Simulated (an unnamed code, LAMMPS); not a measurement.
# Settings and their price: amorphous 32Ga2O3-68GeO2 (mol %) (69 atoms)

Density of this cell: 4.99 g/cm³. The cell holds 69 atoms: 12 Ga, 13 Ge and 44 O. Its edges and angles: a = 9.383 Å, b = 9.383 Å, c = 9.383 Å, α = 90.0°, β = 90.0°, γ = 90.0°. 69 atoms (12 Fe, 13 Ge, 44 O) placed at random at 4.74 g/cm³, melted at 5000 K for 10 ps at fixed volume with the Morse and Coulomb pair potential with partial charges (Pedone, Malavasi, Menziani, Cormack and Segre, J. Phys. Chem. B 110, 11780 (2006)). Quenched from 5000 K to 300 K at 20 K/ps and fixed volume, held 5 ps, then minimised at fixed cell. Then Fe was replaced by Ga and the cell scaled by 1.006 (the potential has no terms for the new elements, so the cell is a start for a DFT relaxation).

Geometry: as in the input.

Reference run: Kohn-Sham DFT, PBE, PAW (set soft_2), plane waves (unnamed code), cutoff 420 eV, Γ point, gaussian smearing of 0.025 eV.

| Property | Result |
| --- | --- |
| r.m.s. force component | 0.9073 eV/Å |
| pressure | 1.212 GPa |
| gap (highest filled to lowest empty level) | 0.8902 eV |
| SCF cycles | 9 |
| time | 4.6 min on 4 threads of Intel Xeon Platinum 8259CL at 2.50GHz (Skylake/Cascade Lake), shared host |

Variants, in no order:
A. support functions low
B. functional r2SCAN (500 eV)
C. functional PBEsol
D. cutoff 350 eV
E. cutoff 500 eV

Q: Order the variants from the smallest to the largest r.m.s. change of the forces.

E, A, D, C, B.

```tsv
variant	Δ force, r.m.s. (meV/Å)	share of r.m.s. force (%)
E. cutoff 500 eV	1.00	0.110
A. support functions low	4.88	0.538
D. cutoff 350 eV	19.1	2.10
C. functional PBEsol	69.5	7.66
B. functional r2SCAN (500 eV)	133	14.6
```

[Logs are printed without paths, hosts, clocks, repeated set-up lines and the standing remarks that a program may print on its own settings, such as how far it seeks lower states.]

[Hosts, paths, dates, database ids (printed as entryN), source tags and the programs' standing remarks are cut or masked in the printed files.]
